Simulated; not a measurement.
# Charge state 0 of Mg_Sr in SrO (Fm-3m), part 2 of 2

Aim: the structure, spin and electronic states of Mg_Sr in SrO (Fm-3m) with charge 0. The model is a cell of 54 host atoms with 1 Sr taken out and 1 Mg put in.

Plane-wave PAW DFT, r2SCAN; relaxation and single points of a defect supercell.

So far: Starting point; Relaxation, r2SCAN.

### 3. Single point on the relaxed structure

Level of this step: plane-wave PAW DFT, r2SCAN; single point of a neutral defect supercell on the structure relaxed with r2SCAN; PAW set soft_1.

Defect states can disperse in a cell of this size, so the energy is taken again at a 2×2×2 shifted mesh, on the relaxed structure. This run also reports how far each state near the gap is spread.

The sampling is now a 2×2×2 shifted mesh.

q0.point/input.yaml

```yaml
crystal:
  checkpoint: "../q0.relax.run"
  host: checkpoint
basis:
  ecutwfc: 500
  xc_grid: 2
hamiltonian:
  xc: r2scan
  pseudopotentials: { kind: paw, paw: { folder: soft_1 } }
kpoints:
  mp_grid: { grid: [2, 2, 2], shift: [0.5, 0.5, 0.5] }
scf:
  occupations: { method: fermi_dirac, width: 0.01 }
  max_iter: 80
output:
  forces: true
  eigenvalues: true
  charged_corrections:
    epsilon: 3.86
    static_epsilon: 21.43
    defect_position: [0.5, 0.5, 0.5]
  eigenstates: { localisation: true }
  populations: true
  band_densities: [{ bands: [v1, v1] }, { bands: [c1, c1] }]
  write_density: true
  write_potential: true
  volumetric_format: npy
  elf: true
checkpoint:
  read: "../q0.relax.run"
  write: "../q0.point.run"
  compress: false
  write_wavefunctions: false
  write_every: 100000
```

Started as:

```
> dft run input.yaml --threads 4 --pin off --max-ram 15073MiB --backend cpu --events-out ev --progress --plain --runs-dir out
```

Numbers of over 12 decimals in the logs are rounded to 6 here.

Log:

```text
[...]
crystal.checkpoint: the structure is that of <dir>, a `relax` run, at its step 11: its result, under r2scan at a charge of 0 e; 54 atoms read, 0 with a starting moment; crystal.structure_sha256 for this input is
[...]
Crystal: 54 atoms, lattice volume = 927.516 Å³
Basis set: ecut = 500 eV, 23505 PW (Γ), exchange–correlation on 160×160×160 points (8 copies of the dense FFT grid, shifted against one another)
Bands: 270, of which v1, the nominal top of the filled ones, is band 216 counted from 1 (215 counted from 0)
Symmetry: 1 space group operations
[...]
k-points: 4 of 8 (time reversal used)
[...]
SCF iter   1: F=—  HF=-109800.587746 eV  |F-HF|=—  |Δ(HF+E_count)|=         —  Δρ=5.50e-4  dr2=2.94e-3  dr2_τ=1.55e-4  ethr=3.70e-7  ⟨swp⟩=14.5  Hψ=11156  notcnv=0  defer=1
eigensolver tolerance schedule calibrated: the retry pair's looser diagonalisation under-reported the residual by θ = 0.46 (0.12/decade); [...]
[...]
SCF iter   2: F=—  HF=-109800.587134 eV  |F-HF|=—  |Δ(HF+E_count)|=   6.12e-4  Δρ=2.70e-4  dr2=3.09e-4  dr2_τ=1.18e-4  ethr=3.70e-7  ⟨swp⟩=2.0  Hψ=1978  notcnv=0  defer=7
[...]
SCF iter   6: F=-109800.588791 eV  HF=-109800.588791 eV  |F-HF|=8.96e-9  |Δ(HF+E_count)|=   1.10e-7  Δρ=2.12e-6  dr2=2.94e-8  dr2_τ=6.40e-9  ethr=1.71e-11  ⟨swp⟩=15.2  Hψ=10937  notcnv=0
SCF 1 converged in 6 iterations: F = -109800.588791 eV  dr2 = 2.94e-8
[...]
SCF converged after 6 iterations
Free energy (F): -109800.588791 eV
[...]
Internal energy: -109800.588791 eV  (E = F + TS)
E sigma→0 (E₀):  -109800.588791 eV
Fermi energy:    9.332918 eV
[...]
--- Forces (eV/Å), atoms counted from 1 ---
  atom   1  Sr     0.00038795     0.00124406     0.00099248
  atom   2  O     -0.00209726    -0.00063305     0.00002838
  [... 8 atoms left out ...]
  atom  11  Sr     0.00076193     0.00033702    -0.00059003
  [... 11 atoms left out ...]
  atom  23  Sr    -0.00010397     0.00137810    -0.00164010
  [... 3 atoms left out ...]
  atom  27  Mg     0.00111230    -0.00272450    -0.00171582
  [... 1 atom left out ...]
  atom  29  Sr     0.00141536     0.00321161    -0.00078872
  atom  30  O      0.00151172     0.00178149     0.01338994
  [... 3 atoms left out ...]
  atom  34  O      0.00148564    -0.01197750    -0.00239432
  [... 1 atom left out ...]
  atom  36  O     -0.01146231    -0.00045677    -0.00097236
  [... 9 atoms left out ...]
  atom  46  O     -0.00893891     0.00044044    -0.00327542
  [... 1 atom left out ...]
  atom  48  O     -0.00013557    -0.00421268    -0.00315092
  [... 3 atoms left out ...]
  atom  52  O      0.00423026     0.00312688     0.00671654
  [... 2 atoms left out ...]
  max |Σ_I F_I| component: 1.36e-2 eV/Å
--- Band table (eV) ---
[...]
[... further k-points left out ...]
--- Löwdin populations: 54 sites ---
  site symbol       q [e]
     0     Sr      8.3336
     1      O      7.3725
  [... 8 atoms left out ...]
    10     Sr      8.3327
  [... 11 atoms left out ...]
    22     Sr      8.3327
  [... 3 atoms left out ...]
    26     Mg      8.4794
  [... 1 atom left out ...]
    28     Sr      8.3327
    29      O      7.3692
  [... 3 atoms left out ...]
    33      O      7.3792
  [... 1 atom left out ...]
    35      O      7.3691
  [... 9 atoms left out ...]
    45      O      7.3794
  [... 1 atom left out ...]
    47      O      7.3686
  [... 3 atoms left out ...]
    51      O      7.3795
  [... 2 atoms left out ...]
  spilling = 0.017891 (of n_electrons = 432.000000)
--- Band densities, each state counted as filled ---
  window                                       electrons  max residual (eV)  cut levels
  bands: [v1, v1]                               2.000000             1.3e-9           1
  bands: [c1, c1]                               2.000000             1.1e-4           0
```

Run time: 2.6 min. Hardware: 4 threads of Arm Neoverse V1, shared host; peak memory 5.7 GiB; 9.8 min of CPU time.

Under r2SCAN at a 2×2×2 shifted mesh the largest force component on this structure is 0.01 eV/Å.

States next to the filling edge at the first k-point, on the run's own zero (eigenstates.tsv). The participation number counts the atoms that a state is spread over, of 54; bands count from 0.

| spin | band | energy (eV) | occupation | participation | largest share on | share |
| --- | --- | --- | --- | --- | --- | --- |
| both | 210 | 7.140 | 2.00 | 24.1 | O50 | 0.09 |
| both | 211 | 7.148 | 2.00 | 23.7 | O16 | 0.07 |
| both | 212 | 7.157 | 2.00 | 25.4 | O30 | 0.09 |
| both | 213 | 7.170 | 2.00 | 21.7 | O30 | 0.10 |
| both | 214 | 7.247 | 2.00 | 27.7 | O4 | 0.05 |
| both | 215 | 7.247 | 2.00 | 28.1 | O48 | 0.05 |
| both | 216 | 11.657 | 0.00 | 47.8 | Sr49 | 0.03 |
| both | 217 | 11.658 | 0.00 | 47.6 | Sr13 | 0.03 |
| both | 218 | 11.692 | 0.00 | 47.7 | Sr49 | 0.03 |
| both | 219 | 11.947 | 0.00 | 40.2 | Mg27 | 0.09 |
| both | 220 | 12.130 | 0.00 | 46.4 | Sr49 | 0.04 |

Under r2SCAN at the first k-point of a 2×2×2 shifted mesh, the highest filled state is spread over 28 of 54 atoms, and the lowest empty one, 4.41 eV above it, is spread over 48 of 54 atoms.

Valence electrons by atom (Löwdin), nearest atoms first, with the excess over far atoms of the same element, which can also hold differences between inequivalent host sites (the log counts sites from 0):

| atom | distance from the centre (Å) | electrons | excess |
| --- | --- | --- | --- |
| Mg27 | 0.45 | 8.479 | - |
| O34 | 2.32 | 7.379 | 0.004 |
| O46 | 2.32 | 7.379 | 0.004 |
| O52 | 2.32 | 7.379 | 0.004 |
| O48 | 2.64 | 7.369 | -0.006 |
| O36 | 2.65 | 7.369 | -0.006 |
| O30 | 2.65 | 7.369 | -0.006 |
| Sr23 | 3.57 | 8.333 | 0.000 |

Smooth density of the highest filled band in the ac plane at fractional y = 0.500, through the centre, with atoms of Sr and Mg within 0.45 Å of it.

Ten steps, logarithmic in the rise over the least value, from '0' (0.01 × 1e-3 Å⁻³) to '9' (1.68 × 1e-3 Å⁻³), each cell a mean:
```
4456557887643555567763355446776
6435556788764676567776346645787
6557765577766899645666568863567
5557756655555787664444457655445
6654579976665447997556544577656
7886579876787657997667765477656
7888656654678865675457887545435
5787656764467776666435677655543
3456556787534666677653456555665
5335645788653344567765467645666
5557764467653112345665689843455
5557857755543100112334479757545
6655767864443311222334345589856
7876466654455431002456654578756
7887545531345541121246765345434
5777645665224542244324665445643
3456545787532333356643344446665
5457754677753454356664224435676
5579974467655676334554445543456
4468856645554564453333345435444
5554479965554324675444433467655
7776468864566535675456654467656
6887556643466654554246765345534
4677656775345655566534666445654
```
Columns run along a (10.9 Å), rows up along c (10.9 Å). Atoms in or near the plane, at fractional coordinates: Sr at (0.17, 0.17), Sr at (0.17, 0.50), Sr at (0.17, 0.83), Sr at (0.50, 0.16), Mg at (0.52, 0.45), Sr at (0.50, 0.83), Sr at (0.83, 0.16), Sr at (0.83, 0.50), Sr at (0.83, 0.83).

Smooth density of the lowest empty band in the ac plane at fractional y = 0.500, through the centre, with atoms of Sr and Mg within 0.45 Å of it.

Values in units of 1e-3 Å⁻³, 13 rows by 16 columns, each cell a mean:
```
1.8 2.1 3.2 3.4 2.7 2.1 2.4 3.1 3.1 3.1 2.9 2.6 3.7 3.9 2.4 2.0
2.3 3.3 2.6 4.4 3.0 2.4 3.1 2.7 3.7 3.6 3.1 3.9 3.9 3.1 3.1 2.3
2.9 3.7 3.3 1.7 3.1 2.4 2.9 3.2 1.5 3.4 2.3 2.4 3.2 2.4 4.0 3.7
3.0 3.4 3.8 3.0 1.8 1.7 1.9 2.4 2.7 2.5 2.1 2.2 2.7 4.1 3.6 2.7
2.1 3.2 3.4 2.4 1.4 0.7 0.6 0.8 1.0 1.4 1.7 2.2 3.2 3.1 2.8 2.2
2.2 3.2 4.0 3.6 1.7 0.7 0.2 0.1 0.2 0.6 1.2 2.4 3.7 4.1 3.0 2.3
2.1 3.0 1.7 2.2 2.4 0.9 0.4 0.1 0.2 0.2 0.7 1.7 3.0 1.1 3.0 2.4
2.3 2.7 4.0 4.5 2.7 1.3 0.8 0.4 0.2 0.2 0.5 1.1 2.3 4.4 3.9 2.4
2.0 2.7 3.1 3.1 2.7 1.9 1.4 1.2 1.0 0.9 0.6 0.9 1.8 3.0 3.6 2.6
3.2 3.4 4.6 3.2 2.4 2.4 2.8 3.6 3.2 1.8 1.4 1.7 2.8 4.3 4.1 3.4
3.1 4.6 1.5 2.9 3.1 2.4 3.4 2.4 3.1 3.5 2.1 2.6 3.7 1.9 4.2 3.0
2.0 2.5 3.7 3.5 4.1 3.2 3.2 3.5 2.4 3.5 2.8 3.0 4.6 3.8 2.2 2.4
1.8 2.1 3.0 3.6 2.5 2.3 2.8 2.8 2.9 2.8 2.2 2.6 3.5 3.4 2.4 1.7
```
Columns run along a (10.9 Å), rows up along c (10.9 Å). Atoms in or near the plane, at fractional coordinates: Sr at (0.17, 0.17), Sr at (0.17, 0.50), Sr at (0.17, 0.83), Sr at (0.50, 0.16), Mg at (0.52, 0.45), Sr at (0.50, 0.83), Sr at (0.83, 0.16), Sr at (0.83, 0.50), Sr at (0.83, 0.83).

Valence density in the ac plane at fractional y = 0.500, through the centre, with atoms of Sr and Mg within 0.45 Å of it. It is the smooth field of the valence electrons, not physical close to the nuclei.

Ten steps, logarithmic in the rise over the least value, from '0' (0 e/Å³) to '9' (17 e/Å³), each cell a mean:
```
0000000000000000000000011000000
0023321000002332100000133321000
0135554200012455420000245553100
0035555420002555552000145555310
0013555531001355554100024555520
0001355531000134554200002455420
0000022321000001232100000122210
0000000000000000000000000000000
0011100000000000000000011000000
0123331000000000000000233320000
0135554200000000000000245553100
0035555420000036520000145555310
0013555531000059972000024555420
0001345431000027984000002455420
0000012210000001342000000122210
0000000000000000001000000000000
0001000000000110000000011000000
0123331000002333200000133321000
0135554200012555431000245553100
0135555420002455552000145555310
0014555531001355554100024555520
0001345431000124553200002455421
0000012210000001222100000122210
0000000000000000000000000000000
```
Columns run along a (10.9 Å), rows up along c (10.9 Å). Atoms in or near the plane, at fractional coordinates: Sr at (0.17, 0.17), Sr at (0.17, 0.50), Sr at (0.17, 0.83), Sr at (0.50, 0.16), Mg at (0.52, 0.45), Sr at (0.50, 0.83), Sr at (0.83, 0.16), Sr at (0.83, 0.50), Sr at (0.83, 0.83).

From the caveats of place-levels on the r2SCAN run of this state at a 2×2×2 shifted mesh, each cut to its opening words:

- charge 0: its alignment with the host at atomic sites is doubtful: the cell is too small to show whether the defect's potential has decayed: take a larger one

### 4. Summary of results

```yaml
charge: 0
total_moment: none, the run has no spin polarisation
energy_gained_in_the_first_finished_relaxation_of_this_state_as_set_up: 0.93 eV, from the randomly displaced start
largest_displacement_from_the_ideal_sites: 0.45 Å
neighbours_of_mg27: O 2.09, O 2.09, O 2.09, O 2.92, O 2.93, O 2.93 Å
move_of_mg27_off_its_site: 0.45 Å
highest_filled_state_at_the_first_k_point: spread over 28 of 54 atoms
lowest_empty_state_at_the_first_k_point: 4.41 eV above it, spread over 48 of 54 atoms
```

What this shows: At charge 0 the cell relaxes by 0.93 eV from its start (a figure that depends in part on that start) in its first finished relaxation; after the last one (r2SCAN) atoms stand up to 0.45 Å from the ideal sites; at the first k-point the highest filled state is spread over 28 of 54 atoms and the lowest empty one lies 4.41 eV above it. place-levels (r2SCAN) holds charge 0 at 0 μB, and puts (+1/0) at 0.00 eV (with band filling) and (0/−1) at 3.84 eV (with band filling) above the valence top, with a gap of 3.80 eV. The energy fell by 0.928 eV from the randomly displaced start; against the sites as typed, Mg27 ends farthest off, by 0.45 Å, once the mean shift is taken out. Keep in mind: r2SCAN makes the gap too small and tends to spread out bound carriers.

[Logs are printed without paths, hosts, clocks, repeated set-up lines and the standing remarks that a program may print on its own settings, such as how far it seeks lower states.]

[Hosts, paths, dates, database ids (printed as entryN), source tags and the programs' standing remarks are cut or masked in the printed files.]

[A defect's name tells the site on which it was built; relaxed atoms can leave that site.]

[For some hosts the program warned that the k-mesh of the response run may be too coarse for force constants and the static dielectric constant; such warnings are not shown here.]
